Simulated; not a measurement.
# Si3N4 (Fd-3m): a band-gap study from PBE to G0W0 at the band limit, part 2 of 2

The study climbs from cheap functionals to G0W0 on Si3N4 (Fd-3m) and then asks what each convergence step is worth.

Density functionals, hybrids, G0W0, plane waves, PAW. Known limits of the many-body steps: not at the basis limit; coarse k mesh.

So far. Step 12 (G0W0, 4×4×4 mesh, 647 empty bands, screening to 180 eV …): Against the run with 4×4×4 mesh, 300 empty bands, screening to 108 eV, PAW set soft_1 files, the gap moves by +0.19 eV.

In doubt: masses and optical values from hybrid runs of this build are listed as unsure (step 14), which bears on the screening that GW takes from such a start.

## (13) G0W0@PBE, 2×2×2 mesh, 300 empty bands, screening to 108 eV, PAW set soft_1 files

A second mesh at equal bands and cutoff isolates the sampling error. Bands and cutoff differ from the step before, so it is read against an earlier run that matches them.

Input file input.yaml:

```yaml
crystal:
  lattice:
    - [0.0, 3.893718, 3.893718]
    - [3.893718, 0.0, 3.893718]
    - [3.893718, 3.893718, 0.0]
  atoms:
    - { symbol: Si, position: [0.125, 0.125, 0.625] }
    - { symbol: Si, position: [0.125, 0.625, 0.125] }
    - { symbol: Si, position: [0.625, 0.125, 0.125] }
    - { symbol: Si, position: [0.125, 0.125, 0.125] }
    - { symbol: Si, position: [0.75, 0.75, 0.75] }
    - { symbol: Si, position: [0.5, 0.5, 0.5] }
    - { symbol: "N", position: [0.367563, 0.367563, 0.367563] }
    - { symbol: "N", position: [0.352689, 0.882437, 0.882437] }
    - { symbol: "N", position: [0.882437, 0.882437, 0.352689] }
    - { symbol: "N", position: [0.882437, 0.352689, 0.882437] }
    - { symbol: "N", position: [0.367563, 0.367563, 0.897311] }
    - { symbol: "N", position: [0.367563, 0.897311, 0.367563] }
    - { symbol: "N", position: [0.882437, 0.882437, 0.882437] }
    - { symbol: "N", position: [0.897311, 0.367563, 0.367563] }
kpoints:
  mp_grid: { grid: [2, 2, 2] }
hamiltonian:
  xc: pbe
  pseudopotentials: { kind: paw, paw: { folder: soft_1 } }
scf:
  occupations: { method: fixed }
gw:
  n_empty_bands: 300
  ecut_chi: 108
  qp_bands: [v4, c4]
  qp_kpoints: band_edges
  screening: { model: contour_deformation }
```

On the command line:

```sh
> dft run input.yaml --threads 3 --pin off --max-ram 92160MiB --backend cuda --events-out ev --progress --plain --runs-dir out --devices 1 --max-vram 13GiB
```

Run time: 5.7 s. Hardware: 1 × NVIDIA H100 80GB HBM3 (shared by 6 runs) with 3 threads of AMD EPYC 7R13 (Zen 3), shared host; peak memory 1.1 GiB.

This step gave:

```
bands summed                                 : 332
RPA ε∞ on this mesh (eigenvalues)            : 6.217, 6.217, 6.217
plane waves in the screening matrix          : 307
G0W0 gap on the mesh                         : 4.482 eV
k of the valence top                         : 0, 0, 0
k of the conduction bottom                   : 0, 0, 0
starting gap on the mesh                     : 3.333 eV
least direct G0W0 gap on the computed points : 4.482 eV
```

Against the run with 4×4×4 mesh, 300 empty bands, screening to 108 eV, PAW set soft_1 files, the gap moves by −0.08 eV, while the start moved by −0.04 eV. A band edge is found at another k point on this mesh.

## (14) G0W0@HSE06, 4×4×4 mesh, 647 empty bands, screening to 180 eV, PAW set soft_1 files

The same correction from a different start measures what one shot leaves open. Bands and cutoff differ from the step before, so it is read against an earlier run that matches them.

This step: G0W0 on HSE06, plane waves, PAW; PAW set soft_1.

Edit input.yaml of step 13 so:

```diff
@@ -21,5 +21,5 @@
 kpoints:
-  mp_grid: { grid: [2, 2, 2] }
+  mp_grid: { grid: [4, 4, 4] }
 hamiltonian:
-  xc: pbe
+  xc: hse06
   pseudopotentials: { kind: paw, paw: { folder: soft_1 } }
@@ -28,4 +28,4 @@
 gw:
-  n_empty_bands: 300
-  ecut_chi: 108
+  n_empty_bands: 647
+  ecut_chi: 180.0
   qp_bands: [v4, c4]
```

Wall time 64 s (1 × NVIDIA H100 80GB HBM3 (shared by 6 runs) with 3 threads); peak memory 2.3 GiB.

This step gave:

| Quantity | Value |
| --- | --- |
| bands summed | 679 |
| RPA ε∞ on this mesh (eigenvalues) | 4.280, 4.280, 4.280 |
| plane waves in the screening matrix | 645 |
| G0W0 gap on the mesh | 5.297 eV |
| k of the valence top | 0, 0.25, -0.25 |
| k of the conduction bottom | 0, 0, 0 |
| starting gap on the mesh | 4.677 eV |
| least direct G0W0 gap on the computed points | 5.320 eV |

Against the run with 4×4×4 mesh, 647 empty bands, screening to 180 eV, PAW set soft_1 files on PBE, the gap moves by +0.54 eV, while the start moved by +1.31 eV.

## (15) G0W0@PBE, 4×4×4 mesh, 647 empty bands, screening to 180 eV, plasmon pole, PAW set soft_1 files

A plasmon pole stands in for the full frequency dependence of the screening; this run shows what that costs in accuracy.

This step: G0W0 on PBE, plane waves, PAW; PAW set soft_1.

Edit input.yaml of step 14 so:

```diff
@@ -23,3 +23,3 @@
 hamiltonian:
-  xc: hse06
+  xc: pbe
   pseudopotentials: { kind: paw, paw: { folder: soft_1 } }
@@ -32,2 +32,2 @@
   qp_kpoints: band_edges
-  screening: { model: contour_deformation }
+  screening: { model: godby_needs }
```

Wall time 40 s (1 × NVIDIA H100 80GB HBM3 (shared by 6 runs) with 3 threads); peak memory 4.3 GiB.

Numbers from this step:

```
bands summed                                 : 679
plasmon-pole fit frequency                   : 27.34 eV
RPA ε∞ on this mesh (eigenvalues)            : 5.070, 5.070, 5.070
plane waves in the screening matrix          : 645
G0W0 gap on the mesh                         : 4.687 eV
k of the valence top                         : 0, 0.25, -0.25
k of the conduction bottom                   : 0, 0, 0
starting gap on the mesh                     : 3.368 eV
least direct G0W0 gap on the computed points : 4.712 eV
```

Against the run with 4×4×4 mesh, 647 empty bands, screening to 180 eV, PAW set soft_1 files, the gap moves by −0.07 eV.

## (16) G0W0@PBE, 4×4×4 mesh, 959 empty bands, screening to 234 eV, hard PAW files

Other atomic data (hard PAW) test the pseudisation: the cutoff goes from 420 to 870 eV, with the same valence electrons. Bands and screening cutoff change too, so the step is no clean test of the files.

This step: G0W0 on PBE, plane waves, PAW.

Edit input.yaml of step 15 so:

```diff
@@ -24,3 +24,3 @@
   xc: pbe
-  pseudopotentials: { kind: paw, paw: { folder: soft_1 } }
+  pseudopotentials: { kind: paw, source: dft }
 scf:
@@ -28,6 +28,6 @@
 gw:
-  n_empty_bands: 647
-  ecut_chi: 180.0
+  n_empty_bands: 959
+  ecut_chi: 234.0
   qp_bands: [v4, c4]
   qp_kpoints: band_edges
-  screening: { model: godby_needs }
+  screening: { model: contour_deformation }
```

The job ended after 53 s (1 × NVIDIA H100 80GB HBM3 (shared by 6 runs) with 3 threads; peak memory 3.7 GiB; 85 s of CPU time).

This step gave:

```yaml
bands_summed: 991
rpa_eps_infinity_on_this_mesh_eigenvalues: 5.062, 5.062, 5.062
plane_waves_in_the_screening_matrix: 941
g0w0_gap_on_the_mesh: 4.850 eV
k_of_the_valence_top: 0, 0.25, -0.25
k_of_the_conduction_bottom: 0, 0, 0
starting_gap_on_the_mesh: 3.359 eV
least_direct_g0w0_gap_on_the_computed_points: 4.894 eV
```

Against the run with 4×4×4 mesh, 647 empty bands, screening to 180 eV, PAW set soft_1 files, the gap moves by +0.10 eV.

## (17) G0W0@PBEsol, 4×4×4 mesh, 647 empty bands, screening to 180 eV, PAW set soft_1 files

This step: G0W0 on PBEsol, plane waves, PAW; PAW set soft_1.

Edit input.yaml of step 16 so:

```diff
@@ -23,4 +23,4 @@
 hamiltonian:
-  xc: pbe
-  pseudopotentials: { kind: paw, source: dft }
+  xc: pbesol
+  pseudopotentials: { kind: paw, paw: { folder: soft_1 }, xc_functional: pbe }
 scf:
@@ -28,4 +28,4 @@
 gw:
-  n_empty_bands: 959
-  ecut_chi: 234.0
+  n_empty_bands: 647
+  ecut_chi: 180.0
   qp_bands: [v4, c4]
```

The job ended after 18 s (1 × NVIDIA H100 80GB HBM3 (shared by 6 runs) with 3 threads; peak memory 1.9 GiB; 29 s of CPU time).

This step gave:

- bands summed: 679
- RPA ε∞ on this mesh (eigenvalues): 5.175, 5.175, 5.175
- plane waves in the screening matrix: 645
- G0W0 gap on the mesh: 4.779 eV
- k of the valence top: 0, 0.25, -0.25
- k of the conduction bottom: 0, 0, 0
- starting gap on the mesh: 3.245 eV
- least direct G0W0 gap on the computed points: 4.804 eV

Against the run with 4×4×4 mesh, 647 empty bands, screening to 180 eV, PAW set soft_1 files on HSE06, the gap moves by −0.52 eV, while the start moved by −1.43 eV.

## (18) The ladder

Times are wall times on 1 × NVIDIA H100 80GB HBM3 (shared by 6 runs) with 3 threads of AMD EPYC 7R13 (Zen 3), shared host, good to a factor of about two. G0W0 rows are gaps on the mesh, lowered by the amount that the mesh misses the start's edges, a rough step that assumes the same correction there.

| level | gap (eV) | least direct gap (eV) | time |
| --- | --- | --- | --- |
| PBE | 3.34 | 3.38 | 12 s |
| LDA | 3.21 | 3.25 | 3.5 s |
| PBEsol | 3.22 | 3.26 | 6.6 s |
| r2SCAN | 3.93 | 3.96 | 7.6 s |
| HSE06 | 4.65 | 4.69 | 26 s |
| PBE0 | 5.39 | 5.44 | 21 s |
| DDH-PBE0 | 4.88 | 4.93 | 36 s |
| G0W0@PBE (106 empty bands) | 4.30 | - | 12 s |
| G0W0@PBE (300 empty bands) | 4.53 | - | 17 s |
| G0W0@PBE (647 empty bands) | 4.73 | - | 31 s |
| G0W0@PBE (300 empty bands, 2×2×2) | 4.48 | - | 5.7 s |
| G0W0@HSE06 (647 empty bands) | 5.27 | - | 64 s |
| G0W0@PBE (647 empty bands, plasmon pole) | 4.66 | - | 40 s |
| G0W0@PBE (959 empty bands, hard PAW) | 4.82 | - | 53 s |
| G0W0@PBEsol (647 empty bands) | 4.75 | - | 18 s |

## (19) Adding up the best estimate

| term | eV | running total (eV) |
| --- | --- | --- |
| G0W0 on the mesh, top rung | 4.752 | 4.752 |
| to the limit, by a line in one over the bands through the two top rungs | +0.184 | 4.936 |
| band edges off the mesh | −0.027 | 4.910 |

Changes that are not added in, each against a run with equal bands and cutoff:

| change | eV |
| --- | --- |
| start HSE06 | +0.54 |
| plasmon pole in place of full frequency | −0.07 |
| start PBEsol | +0.03 |

## (20) Summary of results

```json
{
  "PBE gap": "3.34 eV, indirect (only 42 meV under the direct gap)",
  "HSE06": "4.65 eV",
  "PBE0": "5.39 eV",
  "DDH-PBE0": "4.88 eV",
  "G0W0, top rung on the mesh": "4.75 eV",
  "best estimate, G0W0@PBE": "4.91 eV",
  "GW settings of the top rung": "4×4×4 mesh, 647 empty bands, screening to 180 eV, PAW set soft_1 files",
  "known limits": "one-shot GW, static lattice"
}
```

In words: The best estimate for G0W0@PBE is 4.91 eV, indirect (only 42 meV under the direct gap) by PBE, against 3.34 eV at the start. The pair of rungs below gives a limit −0.21 eV away. On hard PAW files with 991 bands the gap on the mesh is 4.85 eV, against a limit of 4.94 eV on PAW set soft_1 files; that run is itself short of its own limit, so the pair doesn't isolate the files. Of the changes left open the largest, +0.54 eV, comes from starting at HSE06. Among the functionals DDH-PBE0 comes nearest: −0.03 eV from the estimate. That ranking leans on the start chosen for G0W0. The RPA ε∞ on the GW mesh averages 5.1 against 5.3 from perturbation theory, which takes a denser mesh of its own and holds the xc response as well. All runs took 6.2 min, 65 % of it in G0W0. Against experiment, by the best estimate: the gap of 4.91 eV lies +0.61 eV from the measured 4.3 ± 0.25 eV (electronic, quoted 2016). The calculation has static nuclei and no excitons; a measured gap holds zero-point and thermal motion, which mostly lowers it. Since the estimate itself misses experiment by 0.61 eV, nearness to it is no verdict on a functional.

[Paths, hosts, dates, memory and timing lines, banners, echoed tables and standing remarks are left out of the program output.]

[Logs are printed without paths, hosts, clocks, repeated set-up lines and the standing remarks that a program may print on its own settings, such as how far it seeks lower states.]

[Runs of the session that timed out or met a known fault of the program may be left out.]

[Cells called generated may have been cut or substituted from an entry of the Crystallography Open Database or the Materials Project.]

[Hosts, paths, dates, database ids (printed as entryN), source tags and the programs' standing remarks are cut or masked in the printed files.]
